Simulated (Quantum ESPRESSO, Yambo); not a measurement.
# Beyond one shot: PbS (Galena), part 2 of 2

How far does self-consistency move the gap of PbS (Galena)?

Quantum ESPRESSO 7.5 and Yambo 5.3.0; PBE and many-body steps on it, plane waves. Known limits of the many-body steps: not at the basis limit; model gap, bands may invert with spin-orbit coupling; no spin-orbit coupling; coarse k mesh.

So far. Step 5 (evGW0, cycle 1): Against G0W0 in Yambo (4×4×4 mesh, 90 bands, screening to 149.7 eV, Godby-Needs plasmon pole), the gap moves by +0.026 eV. Step 6 (evGW0, cycle 2): Against the cycle before, the gap moves by +0.003 eV.

The database entry behind the starting cell differs from later determinations by our own check (about 0.1 % short), so it need not match the best structure at ambient conditions.

**7. evGW, cycle 1**

This step: evGW on PBE, plane waves, norm-conserving pseudopotentials.

gw5.in reads:

```
HF_and_locXC
gw0
dyson
ppa
em1d
rim_cut
RandQpts= 1000000
RandGvec= 1 RL
EXXRLvcs= 76 Ry
VXCRLvcs= 304 Ry
Chimod= "HARTREE"
% BndsRnXp
 1 | 90 |
%
NGsBlkXp= 11 Ry
% LongDrXp
 1 | 1 | 1 |
%
% GbndRnge
 1 | 90 |
%
DysSolver= "n"
ExtendOut
PPAPntXp= 27.21138 eV
% QPkrange
 1 | 8 | 10 | 18 |
%
GfnQPdb= "E < ./gw2/ndb.QP"
XfnQPdb= "E < ./gw2/ndb.QP"
```

On the command line:

```
$ OMP_NUM_THREADS=1 mpirun -n 4 yambo -F gw5.in -J gw5 -C gw5 > gw5.log
```

Log:

```text
 Yambo, version 5.3.0

 [02] CORE Variables Setup
 =========================

  [... cell, symmetries and grids as in the set-up ...]

  [02.05] Energies & Occupations
  ==============================

  [X] === General ===
  [X] Electronic Temperature                        :  0.000000  0.000000 [eV K]
  [X] Bosonic    Temperature                        :  0.000000  0.000000 [eV K]
  [X] Finite Temperature mode                       : no
  [X] El. density                                   :  0.53669E+24 [cm-3]
[...]
Sx RL components                                 :   3943

   QP @ state[ 1 ] K range                          :   1   8
   QP @ state[ 1 ] b range                          :  10  18
   GF energies kind                                 : Perdew, Burke & Ernzerhof(X)+Perdew, Burke & Ernzerhof(C)+ E < ./gw2/ndb.QP + @E Fit
   GF WF`s kind                                     : Perdew, Burke & Ernzerhof(X)+Perdew, Burke & Ernzerhof(C)
   Xs energies kind                                 : Perdew, Burke & Ernzerhof(X)+Perdew, Burke & Ernzerhof(C)
   Xs WF`s kind                                     : Perdew, Burke & Ernzerhof(X)+Perdew, Burke & Ernzerhof(C)

 [15] Game Over & Game summary
```

This step gave:

| Property | Result |
| --- | --- |
| quasiparticle gap on the mesh | 0.6226 eV |
| gap of the density functional on the mesh | 0.3682 eV |
| k of the valence top | 0, 0, -0.5 |
| k of the conduction bottom | 0, 0, -0.5 |
| least direct quasiparticle gap on the computed points | 0.6226 eV |

Against G0W0 in Yambo (4×4×4 mesh, 90 bands, screening to 149.7 eV, Godby-Needs plasmon pole), the gap moves by +0.075 eV.

The program's own table gives 0.655 eV, which is too large where the input levels are shifted: this version takes Σc at the unshifted level E₀, yet steps from the shifted one. The value above is the Newton step from E₀, E₀ + Z(Σc + Σx − Vxc), rebuilt from the printed columns.

**8. evGW, cycle 2**

gw6.in, as its differences from gw5.in of step 7:

```diff
@@ -27,3 +27,3 @@
 %
-GfnQPdb= "E < ./gw2/ndb.QP"
-XfnQPdb= "E < ./gw2/ndb.QP"
+GfnQPdb= "E < ./gw5_fix/ndb.QP"
+XfnQPdb= "E < ./gw5_fix/ndb.QP"
```

On the command line:

```
$ OMP_NUM_THREADS=1 mpirun -n 4 yambo -F gw6.in -J gw6 -C gw6 > gw6.log
```

Log:

```text
 Yambo, version 5.3.0

 [02] CORE Variables Setup
 =========================

  [... cell, symmetries and grids as in the set-up ...]

  [02.05] Energies & Occupations
  ==============================

  [X] === General ===
  [X] Electronic Temperature                        :  0.000000  0.000000 [eV K]
  [X] Bosonic    Temperature                        :  0.000000  0.000000 [eV K]
  [X] Finite Temperature mode                       : no
  [X] El. density                                   :  0.53669E+24 [cm-3]
[...]
Sx RL components                                 :   3943

   QP @ state[ 1 ] K range                          :   1   8
   QP @ state[ 1 ] b range                          :  10  18
   GF energies kind                                 : Perdew, Burke & Ernzerhof(X)+Perdew, Burke & Ernzerhof(C)+ E < ./gw2/ndb.QP + @E Fit+ E < ./gw5_fix/
   GF WF`s kind                                     : Perdew, Burke & Ernzerhof(X)+Perdew, Burke & Ernzerhof(C)
   Xs energies kind                                 : Perdew, Burke & Ernzerhof(X)+Perdew, Burke & Ernzerhof(C)
   Xs WF`s kind                                     : Perdew, Burke & Ernzerhof(X)+Perdew, Burke & Ernzerhof(C)

 [15] Game Over & Game summary
```

Numbers from this step:

```
quasiparticle gap on the mesh                         : 0.6429 eV
gap of the density functional on the mesh             : 0.3682 eV
k of the valence top                                  : 0, 0, -0.5
k of the conduction bottom                            : 0, 0, -0.5
least direct quasiparticle gap on the computed points : 0.6429 eV
```

Against the cycle before, the gap moves by +0.020 eV.

The program's own table gives 0.688 eV, which is too large where the input levels are shifted: this version takes Σc at the unshifted level E₀, yet steps from the shifted one. The value above is the Newton step from E₀, E₀ + Z(Σc + Σx − Vxc), rebuilt from the printed columns.

**9. evGW, cycle 3**

gw7.in, as its differences from gw6.in of step 8:

```diff
@@ -27,3 +27,3 @@
 %
-GfnQPdb= "E < ./gw5_fix/ndb.QP"
-XfnQPdb= "E < ./gw5_fix/ndb.QP"
+GfnQPdb= "E < ./gw6_fix/ndb.QP"
+XfnQPdb= "E < ./gw6_fix/ndb.QP"
```

On the command line:

```
$ OMP_NUM_THREADS=1 mpirun -n 4 yambo -F gw7.in -J gw7 -C gw7 > gw7.log
```

Log:

```text
 Yambo, version 5.3.0

 [02] CORE Variables Setup
 =========================

  [... cell, symmetries and grids as in the set-up ...]

  [02.05] Energies & Occupations
  ==============================

  [X] === General ===
  [X] Electronic Temperature                        :  0.000000  0.000000 [eV K]
  [X] Bosonic    Temperature                        :  0.000000  0.000000 [eV K]
  [X] Finite Temperature mode                       : no
  [X] El. density                                   :  0.53669E+24 [cm-3]
[...]
Sx RL components                                 :   3943

   QP @ state[ 1 ] K range                          :   1   8
   QP @ state[ 1 ] b range                          :  10  18
   GF energies kind                                 : Perdew, Burke & Ernzerhof(X)+Perdew, Burke & Ernzerhof(C)+ E < ./gw2/ndb.QP + @E Fit+ E < ./gw5_fix/
   GF WF`s kind                                     : Perdew, Burke & Ernzerhof(X)+Perdew, Burke & Ernzerhof(C)
   Xs energies kind                                 : Perdew, Burke & Ernzerhof(X)+Perdew, Burke & Ernzerhof(C)
   Xs WF`s kind                                     : Perdew, Burke & Ernzerhof(X)+Perdew, Burke & Ernzerhof(C)

 [15] Game Over & Game summary
```

Numbers from this step:

* quasiparticle gap on the mesh: 0.6485 eV
* gap of the density functional on the mesh: 0.3682 eV
* k of the valence top: 0, 0, -0.5
* k of the conduction bottom: 0, 0, -0.5
* least direct quasiparticle gap on the computed points: 0.6485 eV

Against the cycle before, the gap moves by +0.006 eV.

The program's own table gives 0.697 eV, which is too large where the input levels are shifted: this version takes Σc at the unshifted level E₀, yet steps from the shifted one. The value above is the Newton step from E₀, E₀ + Z(Σc + Σx − Vxc), rebuilt from the printed columns.

**10. Side by side**

| run | mesh | bands | screening cutoff (eV) | DFT gap (eV) | gap on the mesh (eV) | direct (eV) |
| --- | --- | --- | --- | --- | --- | --- |
| G0W0 | 4×4×4 | 90 | 149.7 | 0.368 | 0.548 | 0.548 |
| evGW0, cycle 1 | 4×4×4 | 90 | 149.7 | 0.368 | 0.574 | 0.574 |
| evGW0, cycle 2 | 4×4×4 | 90 | 149.7 | 0.368 | 0.577 | 0.577 |
| evGW, cycle 1 | 4×4×4 | 90 | 149.7 | 0.368 | 0.623 | 0.623 |
| evGW, cycle 2 | 4×4×4 | 90 | 149.7 | 0.368 | 0.643 | 0.643 |
| evGW, cycle 3 | 4×4×4 | 90 | 149.7 | 0.368 | 0.648 | 0.648 |

**11. Summary of results**

```
G0W0           : 0.548 eV
evGW0, cycle 1 : 0.574 eV
evGW0, cycle 2 : 0.577 eV
evGW, cycle 1  : 0.623 eV
evGW, cycle 2  : 0.643 eV
evGW, cycle 3  : 0.648 eV
known limits   : not at the basis limit; model gap, bands may invert with spin-orbit coupling; no spin-orbit coupling; coarse k mesh
```

What this shows: evGW0 ends at 0.58 eV, +0.03 eV from G0W0, after 2 cycles; the last moved the gap by 0.003 eV. evGW ends at 0.65 eV, +0.10 eV from G0W0, after 3 cycles; the last moved the gap by 0.006 eV. Bands and cutoff are finite, so the gap is not at the basis limit. The miss can reach some tenths of an eV and take either sign; the mesh is an error of its own. The 4×4×4 mesh is coarse for this cell, which bears on the long-range parts of exchange and screening. Where an edge is built on 6p states of lead, bismuth or thallium, scalar-relativistic gaps usually stand too wide, by a few tenths to over one eV. With atoms this heavy and so narrow a gap, spin-orbit coupling can invert the bands. These scalar-relativistic gaps are then model values, not to be set against experiment, and a spin-orbit change taken from DFT can't simply be added.

[Paths, hosts, dates, memory and timing lines, banners, echoed tables and standing remarks are left out of the program output.]

[Logs are printed without paths, hosts, clocks, repeated set-up lines and the standing remarks that a program may print on its own settings, such as how far it seeks lower states.]

[Runs of the session that timed out or met a known fault of the program may be left out.]

[Hosts, paths, dates, database ids (printed as entryN), source tags and the programs' standing remarks are cut or masked in the printed files.]
